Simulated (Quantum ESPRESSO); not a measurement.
## Near-edge structure at the Nd L₃ edge of Nd (Im-3m)

What does one-electron theory with a core hole give for the Nd L₃ edge of Nd (Im-3m)?

Program: Quantum ESPRESSO 7.5. Level of theory: X-ray absorption near-edge structure, plane-wave PAW PBEsol, one-electron final states by a Lanczos continued fraction, without spin-orbit coupling. Results are calculated unless marked as measured.

Most raw output is cut from this account.

This is not the structure that Nd takes at ambient pressure and room temperature (hexagonal, No. 194); it is a model or a phase of other conditions.

### Step 1. Starting point

It takes space group Im-3m (No. 229, cubic). The conventional cell has a = 4.151 Å, b = 4.151 Å, c = 4.151 Å, α = 90.00°, β = 90.00°, γ = 90.00°. Nd has 8 Nd at 3.59 Å nearest.

### Step 2. Ground state of the crystal

The ground state comes first: it tells whether the system has a gap, which decides how the excited electron is treated.

Input file scf.in:

```
&control
   calculation='scf', prefix='x', pseudo_dir='../pp', outdir='tmp', tprnfor=.true.
/
&system
   ibrav=0, nat=1, ntyp=1, nbnd=10
   ecutwfc=40, ecutrho=230
   occupations='smearing', smearing='mv', degauss=0.015
/
&electrons
   conv_thr=1.0e-08, electron_maxstep=120
   mixing_beta=0.5
/
ATOMIC_SPECIES
Nd3 1.0 Nd.pbesol-spdn-kjpaw.UPF
CELL_PARAMETERS angstrom
  -2.07547003 2.07547003 2.07547003
  2.07547003 -2.07547003 2.07547003
  2.07547003 2.07547003 -2.07547003
ATOMIC_POSITIONS crystal
Nd3  0.00000000 0.00000000 0.00000000
K_POINTS automatic
9 9 9 0 0 0
```

Input file Nd.pbesol-spdn-kjpaw.ld1.in:

```
&input
   title='Nd', zed=60., rel=1, iswitch=3, dft='PBESOL',
   config='[Xe] 4f3.0 5d1.0 6s1.5 6p0.5'
/
&inputp
   file_pseudopw='Nd.pbesol-spdn-kjpaw.UPF', author='',
   lpaw=.true.,
   pseudotype=3,
   lloc=-1,
   rcloc=2.0,
   which_augfun='PSQ',
   rmatch_augfun_nc=.true.,
   nlcc=.true.,
   new_core_ps=.true.,
   rcore=1.1,
   tm=.true.,
   lgipaw_reconstruction=.true., use_paw_as_gipaw=.true.
/
6
5S  1  0  2.00  0.00  1.40  1.70  0.0
6S  2  0  1.50  0.00  1.40  1.70  0.0
5P  2  1  6.00  0.00  1.40  1.90  0.0
6P  3  1  0.50  0.00  1.40  1.90  0.0
5D  3  2  1.00  0.00  1.40  1.80  0.0
5D  3  2  0.00  2.00  1.40  1.80  0.0
```

On the command line:

```console
OMP_NUM_THREADS=1 mpirun --oversubscribe --bind-to none -np 4 pw.x -nk 4 -in scf.in > scf.out
```

Elapsed: 1.9 s, on 4 MPI ranks of AMD EPYC 9R45, shared host; peak memory 0.07 GiB.

Absorbing atoms carry a label of their own (element plus a letter or digit), as the spectrum program needs them as separate species.

The mesh shows no gap, so the system is treated as a metal and the core electron is put at the Fermi level (neutral cell).

### Step 3. Spectrum without a core hole, Nd atom 1

This cheap baseline ignores the attraction of the hole: it shows the absorber's empty states as they are in the ground state.

The absorber has 8 Nd at 3.59 Å and 6 Nd at 4.15 Å (cube and octahedron, as in bcc, site symmetry m-3m).

Input file xspectra.in:

```
&input_xspectra
   calculation='xanes_dipole', edge='L3'
   prefix='x', outdir='tmp', xiabs=1, xe0=10.386
   xonly_plot=.false., x_save_file='xanes.sav'
   xniter=3000, xcheck_conv=20, xerror=0.005
   xcoordcrys=.false., xepsilon(1)=1, xepsilon(2)=0, xepsilon(3)=0
/
&plot
   xnepoint=501, xemin=-10, xemax=70, terminator=.true., cut_occ_states=.true.
   xgamma=0.4
/
&pseudos
   filecore='../Nd.wfc'
/
&cut_occ
   cut_desmooth=0.1, cut_stepl=0.05, cut_stepu=0.05, cut_ierror=1e-5
/
8 8 8 0 0 0
```

On the command line:

```console
OMP_NUM_THREADS=1 mpirun --oversubscribe --bind-to none -np 4 xspectra.x -nk 4 -in xspectra.in > xspectra.out
```

Run time: 31 s. Hardware: 4 MPI ranks; peak memory 0.11 GiB.

The core hole lives too briefly for so narrow a line (tabulated full width 3.6 eV). The run keeps xgamma small, and the tables are broadened afterwards: Lorentzian half width 1.82 eV (not a setting of the program: the run's 0.4 eV curve was folded afterwards with a further Lorentzian).

The Nd L₃ spectrum, Nd atom 1, no core hole (energy from the energy zero of the input (xe0, at the border of filled and empty states); intensity scaled to a mean of 1 over the first 20 eV; folded afterwards to Lorentzian half width 1.82 eV; the points at xe0, where the cut of filled states can leave a spike, are interpolated):

```
E (eV)  intensity
  -2.0       0.32
  -1.5       0.39
  -1.0       0.48
  -0.5       0.59
   0.0       0.72
   0.5       0.84
   1.0       0.94
   1.5       1.04
   2.0       1.14
   2.5       1.26
   3.0       1.38
   3.5       1.48
   4.0       1.54
   4.5       1.51
   5.0       1.42
   5.5       1.30
   6.0       1.21
   6.5       1.14
   7.0       1.09
   7.5       1.05
   8.0       1.03
   8.5       1.02
   9.0       1.01
   9.5       0.99
  10.0       0.97
  10.5       0.96
  11.0       0.94
  11.5       0.92
  12.0       0.90
  12.5       0.89
  13.0       0.87
  13.5       0.85
  14.0       0.83
  14.5       0.81
  15.0       0.80
  15.5       0.79
  16.0       0.79
  16.5       0.79
  17.0       0.80
  17.5       0.80
  18.0       0.80
  18.5       0.80
  19.0       0.79
  19.5       0.78
  20.0       0.77
  20.5       0.78
  21.0       0.79
  21.5       0.80
  22.0       0.80
  22.5       0.79
  23.0       0.78
  23.5       0.77
  24.0       0.76
  24.5       0.74
  25.0       0.72
  25.5       0.70
  26.0       0.69
  26.5       0.68
  27.0       0.69
  27.5       0.71
  28.0       0.73
  28.5       0.75
  29.0       0.75
  29.5       0.75
  30.0       0.75
  30.5       0.76
  31.0       0.78
  31.5       0.80
  32.0       0.82
```

Main maxima below 30 eV (height): 4.1 eV (1.54). At an L edge the dipole rule selects empty d (and weakly s) states on the absorber, and the strong line at the onset measures the empty part of its d band.

### Step 4. Supercell without a hole, the energy reference

The photon energy needs a difference of total energies, so the cell and mesh of the coming hole run are first run without a hole.

Input file scf.in:

```
&control
   calculation='scf', prefix='x', pseudo_dir='../pp', outdir='tmp', tprnfor=.true.
/
&system
   ibrav=0, nat=4, ntyp=1, nbnd=27
   ecutwfc=40, ecutrho=230
   occupations='smearing', smearing='mv', degauss=0.015
/
&electrons
   conv_thr=4.0e-08, electron_maxstep=120
   mixing_beta=0.5
/
ATOMIC_SPECIES
Nd 1.0 Nd.pbesol-spdn-kjpaw.UPF
CELL_PARAMETERS angstrom
  4.15094006 -4.15094006 0.00000000
  -4.15094006 -4.15094006 0.00000000
  -4.15094006 0.00000000 -4.15094006
ATOMIC_POSITIONS crystal
Nd   0.00000000 0.00000000 0.00000000
Nd   0.50000000 0.50000000 0.00000000
Nd   0.25000000 0.25000000 0.50000000
Nd   0.75000000 0.75000000 0.50000000
K_POINTS automatic
6 6 6 0 0 0
```

On the command line:

```console
OMP_NUM_THREADS=1 mpirun --oversubscribe --bind-to none -np 4 pw.x -nk 4 -in scf.in > scf.out
```

Elapsed: 6.6 s, on 4 MPI ranks; peak memory 0.13 GiB.

Reference energy: -1047157.898 eV with the cores included.

### Step 5. The atom with a core hole

The final state has one core electron fewer, so a PAW data set is made for an atom with that hole.

Input file Nd.pbesol-spdn-kjpaw-2pch.ld1.in:

```
&input
   title='Nd', zed=60., rel=1, iswitch=3, dft='PBESOL',
   config='1s2 2s2 2p5 3s2 3p6 3d10 4s2 4p6 4d10 5s2 5p6 4f3.0 5d2 6s1.5 6p0.5'
/
&inputp
   file_pseudopw='Nd.pbesol-spdn-kjpaw-2pch.UPF', author='',
   lpaw=.true.,
   pseudotype=3,
   lloc=-1,
   rcloc=2.0,
   which_augfun='PSQ',
   rmatch_augfun_nc=.true.,
   nlcc=.true.,
   new_core_ps=.true.,
   rcore=1.1,
   tm=.true.,
   zval=12,
   lgipaw_reconstruction=.true., use_paw_as_gipaw=.true.
/
6
5S  1  0  2.00  0.00  1.40  1.70  0.0
6S  2  0  1.50  0.00  1.40  1.70  0.0
5P  2  1  6.00  0.00  1.40  1.90  0.0
6P  3  1  0.50  0.00  1.40  1.90  0.0
5D  3  2  2.00  0.00  1.40  1.80  0.0
5D  3  2  0.00  2.00  1.40  1.80  0.0
```

On the command line:

```console
ld1.x < Nd.pbesol-spdn-kjpaw-2pch.ld1.in > Nd.pbesol-spdn-kjpaw-2pch.ld1.out
```

The job ended after 0.97 s (1 MPI rank; peak memory 0.13 GiB).

### Step 6. Supercell with XCH, Nd atom 1

The holes are 5.9 Å apart. The excited electron is kept in the cell, where it fills the lowest empty states and screens the hole.

scf.in: that of step 4 with these lines changed.

```diff
@@ -4,3 +4,3 @@
 &system
-   ibrav=0, nat=4, ntyp=1, nbnd=27
+   ibrav=0, nat=4, ntyp=2, nbnd=28
    ecutwfc=40, ecutrho=230
@@ -13,2 +13,3 @@
 ATOMIC_SPECIES
+Nd0 1.0 Nd.pbesol-spdn-kjpaw-2pch.UPF
 Nd 1.0 Nd.pbesol-spdn-kjpaw.UPF
@@ -19,3 +20,3 @@
 ATOMIC_POSITIONS crystal
-Nd   0.00000000 0.00000000 0.00000000
+Nd0  0.00000000 0.00000000 0.00000000
 Nd   0.50000000 0.50000000 0.00000000
```

On the command line:

```console
OMP_NUM_THREADS=1 mpirun --oversubscribe --bind-to none -np 4 pw.x -nk 4 -in scf.in > scf.out
```

Run time: 9.6 s. Hardware: 4 MPI ranks; peak memory 0.14 GiB; 38 s of CPU time.

Energy with the hole: -1040806.785 eV, cores included.

### Step 7. Spectrum with XCH, Nd atom 1

The Lanczos recursion gives the spectrum without computing empty bands; each polarisation needs a run of its own on the full k mesh. xe0 is set between filled and empty states, and states below it are cut, here at the Fermi level, which holds the excited electron. The file of filecore holds the core orbital, taken from the hole-free data set.

xspectra.in: that of step 3 with these lines changed.

```diff
@@ -2,3 +2,3 @@
    calculation='xanes_dipole', edge='L3'
-   prefix='x', outdir='tmp', xiabs=1, xe0=10.386
+   prefix='x', outdir='tmp', xiabs=1, xe0=10.3504
    xonly_plot=.false., x_save_file='xanes.sav'
@@ -17,2 +17,2 @@
 /
-8 8 8 0 0 0
+6 6 6 0 0 0
```

On the command line:

```console
OMP_NUM_THREADS=1 mpirun --oversubscribe --bind-to none -np 4 xspectra.x -nk 4 -in xspectra.in > xspectra.out
```

Elapsed: 1.8 min, on 4 MPI ranks; peak memory 0.11 GiB.

The Nd L₃ spectrum, Nd atom 1, excited-electron core hole (neutral cell) (energy from the energy zero of the input (xe0, at the border of filled and empty states); intensity scaled to a mean of 1 over the first 20 eV; folded afterwards to Lorentzian half width 1.82 eV; the points at xe0, where the cut of filled states can leave a spike, are interpolated):

```
E (eV)  intensity
  -2.0       0.39
  -1.5       0.47
  -1.0       0.59
  -0.5       0.73
   0.0       0.89
   0.5       1.04
   1.0       1.18
   1.5       1.30
   2.0       1.43
   2.5       1.56
   3.0       1.64
   3.5       1.65
   4.0       1.58
   4.5       1.46
   5.0       1.33
   5.5       1.21
   6.0       1.12
   6.5       1.06
   7.0       1.01
   7.5       0.98
   8.0       0.96
   8.5       0.94
   9.0       0.93
   9.5       0.92
  10.0       0.91
  10.5       0.89
  11.0       0.88
  11.5       0.86
  12.0       0.84
  12.5       0.82
  13.0       0.81
  13.5       0.79
  14.0       0.77
  14.5       0.76
  15.0       0.75
  15.5       0.75
  16.0       0.75
  16.5       0.75
  17.0       0.76
  17.5       0.76
  18.0       0.76
  18.5       0.76
  19.0       0.76
  19.5       0.75
  20.0       0.75
  20.5       0.74
  21.0       0.74
  21.5       0.75
  22.0       0.76
  22.5       0.76
  23.0       0.76
  23.5       0.75
  24.0       0.73
  24.5       0.71
  25.0       0.68
  25.5       0.66
  26.0       0.65
  26.5       0.65
  27.0       0.66
  27.5       0.68
  28.0       0.70
  28.5       0.72
  29.0       0.74
  29.5       0.75
  30.0       0.77
  30.5       0.78
  31.0       0.78
  31.5       0.77
  32.0       0.76
```

Main maxima below 30 eV (height): 3.3 eV (1.66). 

### Step 8. The atom with a core hole

The transition-state run needs a data set with half a core electron removed.

Input file Nd.pbesol-spdn-kjpaw-2phch.ld1.in:

```
&input
   title='Nd', zed=60., rel=1, iswitch=3, dft='PBESOL',
   config='1s2 2s2 2p5.5 3s2 3p6 3d10 4s2 4p6 4d10 5s2 5p6 4f3.0 5d1.5 6s1.5 6p0.5'
/
&inputp
   file_pseudopw='Nd.pbesol-spdn-kjpaw-2phch.UPF', author='',
   lpaw=.true.,
   pseudotype=3,
   lloc=-1,
   rcloc=2.0,
   which_augfun='PSQ',
   rmatch_augfun_nc=.true.,
   nlcc=.true.,
   new_core_ps=.true.,
   rcore=1.1,
   tm=.true.,
   zval=11.5,
   lgipaw_reconstruction=.true., use_paw_as_gipaw=.true.
/
6
5S  1  0  2.00  0.00  1.40  1.70  0.0
6S  2  0  1.50  0.00  1.40  1.70  0.0
5P  2  1  6.00  0.00  1.40  1.90  0.0
6P  3  1  0.50  0.00  1.40  1.90  0.0
5D  3  2  1.50  0.00  1.40  1.80  0.0
5D  3  2  0.00  2.00  1.40  1.80  0.0
```

On the command line:

```console
ld1.x < Nd.pbesol-spdn-kjpaw-2phch.ld1.in > Nd.pbesol-spdn-kjpaw-2phch.ld1.out
```

Elapsed: 0.95 s, on 1 MPI rank; peak memory 0.13 GiB.

### Step 9. Supercell with HCH, Nd atom 1

The holes are 5.9 Å apart. Half a hole is Slater's transition state, a compromise that weakens the attraction.

Changed against the first core-hole run: core hole from full to half.

scf.in: that of step 6 with these lines changed.

```diff
@@ -4,5 +4,6 @@
 &system
-   ibrav=0, nat=4, ntyp=2, nbnd=28
+   ibrav=0, nat=4, ntyp=2, nbnd=27
    ecutwfc=40, ecutrho=230
    occupations='smearing', smearing='mv', degauss=0.015
+   tot_charge=0.5
 /
@@ -13,3 +14,3 @@
 ATOMIC_SPECIES
-Nd0 1.0 Nd.pbesol-spdn-kjpaw-2pch.UPF
+Nd0 1.0 Nd.pbesol-spdn-kjpaw-2phch.UPF
 Nd 1.0 Nd.pbesol-spdn-kjpaw.UPF
```

On the command line:

```console
OMP_NUM_THREADS=1 mpirun --oversubscribe --bind-to none -np 4 pw.x -nk 4 -in scf.in > scf.out
```

The job ended after 8.5 s (4 MPI ranks; peak memory 0.14 GiB).

Energy with the hole: -1044008.773 eV, cores included.

### Step 10. Spectrum with HCH, Nd atom 1

Changed against the first core-hole run: core hole from full to half.

xspectra.in: that of step 7 with these lines changed.

```diff
@@ -2,3 +2,3 @@
    calculation='xanes_dipole', edge='L3'
-   prefix='x', outdir='tmp', xiabs=1, xe0=10.3504
+   prefix='x', outdir='tmp', xiabs=1, xe0=10.3955
    xonly_plot=.false., x_save_file='xanes.sav'
```

On the command line:

```console
OMP_NUM_THREADS=1 mpirun --oversubscribe --bind-to none -np 4 xspectra.x -nk 4 -in xspectra.in > xspectra.out
```

Run time: 95 s. Hardware: 4 MPI ranks; peak memory 0.11 GiB.

```
E (eV)  first run  this run
  -2.0       0.39      0.37
  -1.0       0.59      0.56
   0.0       0.89      0.84
   1.0       1.18      1.09
   2.0       1.43      1.31
   3.0       1.64      1.54
   4.0       1.58      1.59
   5.0       1.33      1.38
   6.0       1.12      1.16
   7.0       1.01      1.04
   8.0       0.96      0.98
   9.0       0.93      0.96
  10.0       0.91      0.93
  11.0       0.88      0.90
  12.0       0.84      0.86
  13.0       0.81      0.83
  14.0       0.77      0.80
  15.0       0.75      0.77
  16.0       0.75      0.76
  17.0       0.76      0.76
  18.0       0.76      0.77
  19.0       0.76      0.77
  20.0       0.75      0.76
  21.0       0.74      0.75
  22.0       0.76      0.76
  23.0       0.76      0.77
  24.0       0.73      0.74
  25.0       0.68      0.70
  26.0       0.65      0.66
  27.0       0.66      0.66
  28.0       0.70      0.70
  29.0       0.74      0.73
  30.0       0.77      0.77
  31.0       0.78      0.78
  32.0       0.76      0.77
```

The scaled spectrum changes by 4 % r.m.s. The highest intensity below 24 eV goes from 3.3 eV (1.66) to 3.6 eV (1.60).

### Step 11. What the core hole does

Both curves are counted from their own zero, so only the shift of weight within the empty states shows.

```
E (eV)  no hole   XCH
  -2.0     0.32  0.39
  -1.0     0.48  0.59
   0.0     0.72  0.89
   1.0     0.94  1.18
   2.0     1.14  1.43
   3.0     1.38  1.64
   4.0     1.54  1.58
   5.0     1.42  1.33
   6.0     1.21  1.12
   7.0     1.09  1.01
   8.0     1.03  0.96
   9.0     1.01  0.93
  10.0     0.97  0.91
  11.0     0.94  0.88
  12.0     0.90  0.84
  13.0     0.87  0.81
  14.0     0.83  0.77
  15.0     0.80  0.75
  16.0     0.79  0.75
  17.0     0.80  0.76
  18.0     0.80  0.76
  19.0     0.79  0.76
  20.0     0.77  0.75
  21.0     0.79  0.74
  22.0     0.80  0.76
  23.0     0.78  0.76
  24.0     0.76  0.73
  25.0     0.72  0.68
  26.0     0.69  0.65
  27.0     0.69  0.66
  28.0     0.73  0.70
  29.0     0.75  0.74
  30.0     0.75  0.77
  31.0     0.78  0.78
  32.0     0.82  0.76
```

With each curve scaled to its own mean, the area from −2 to 6 eV with the hole is 9.4 against 8.4, and the centre of weight from −1 to 20 eV moves by -0.5 eV (first and strongest maxima below 20 eV: 4.1 eV (1.54) without the hole, 3.3 eV (1.66) with it), a small effect on these measures.

### Step 12. Runs not followed above

These runs aren't followed: redraws of a spectrum that repeat one shown, runs with a planted fault or a state judged unsound, or a program's part that gave no sound spectrum.

| program | step | status | elapsed |
| --- | --- | --- | --- |
| Quantum ESPRESSO | no core hole, redrawn | converged | 14 s |
| Quantum ESPRESSO | spectrum with XCH, redrawn | converged | 7.7 s |

### Step 13. What came out

* absorber and edge: Nd L₃, atom 1 of the ground-state input (counted from 1)
* surroundings: 8 Nd at 3.59 Å and 6 Nd at 4.15 Å (cube and octahedron, as in bcc, site symmetry m-3m)
* highest intensity below 24 eV: 3.3 eV above the zero, height 1.66

What this shows: The Nd L₃ edge of atom 1, with 8 Nd at 3.59 Å and 6 Nd at 4.15 Å (cube and octahedron, as in bcc, site symmetry m-3m), has its highest intensity of the first 24 eV at 3.3 eV above the zero, 1.7 times the mean level of the first 20 eV (Lorentzian half width 1.82 eV (not a setting of the program: the run's 0.4 eV curve was folded afterwards with a further Lorentzian)). With each curve scaled to its own mean, the area from −2 to 6 eV with the hole is 9.4 against 8.4, and the centre of weight from −1 to 20 eV moves by -0.5 eV (first and strongest maxima below 20 eV: 4.1 eV (1.54) without the hole, 3.3 eV (1.66) with it), a small effect on these measures. Changing the core hole from full to half alters the shape by 4 % r.m.s., so the result is insensitive to this choice. Only the L₃ part is meant: spin–orbit coupling of the core level isn't computed and the L₂ copy isn't added. The run has no spin polarisation, although Nd can carry a moment. Lanthanide 4f electrons are frozen in the core. The holes are only 5.9 Å apart, so the shape is probably not converged with cell size; no larger cell was run here. Lifetime broadening is put in by hand, and intensities beyond about 20 eV depend on it and on the partial waves; weight that the partial waves miss at high energy is lost. The structure is a computed Materials Project entry and may be a hypothetical form.

[Logs are printed without paths, hosts, clocks, repeated set-up lines and the standing remarks that a program may print on its own settings, such as how far it seeks lower states.]

[Hosts, paths, dates, database ids (printed as entryN), source tags and the programs' standing remarks are cut or masked in the printed files.]

[Lists of maxima count a maximum above −3 eV only where it reaches 4 % of the highest in the window and stands out from its surroundings by 2 % of it (1.5 % where it reaches 55 %); shoulders and weaker maxima are passed over, and of the rest the first, up to two pre-edge ones and the few strongest are named.]
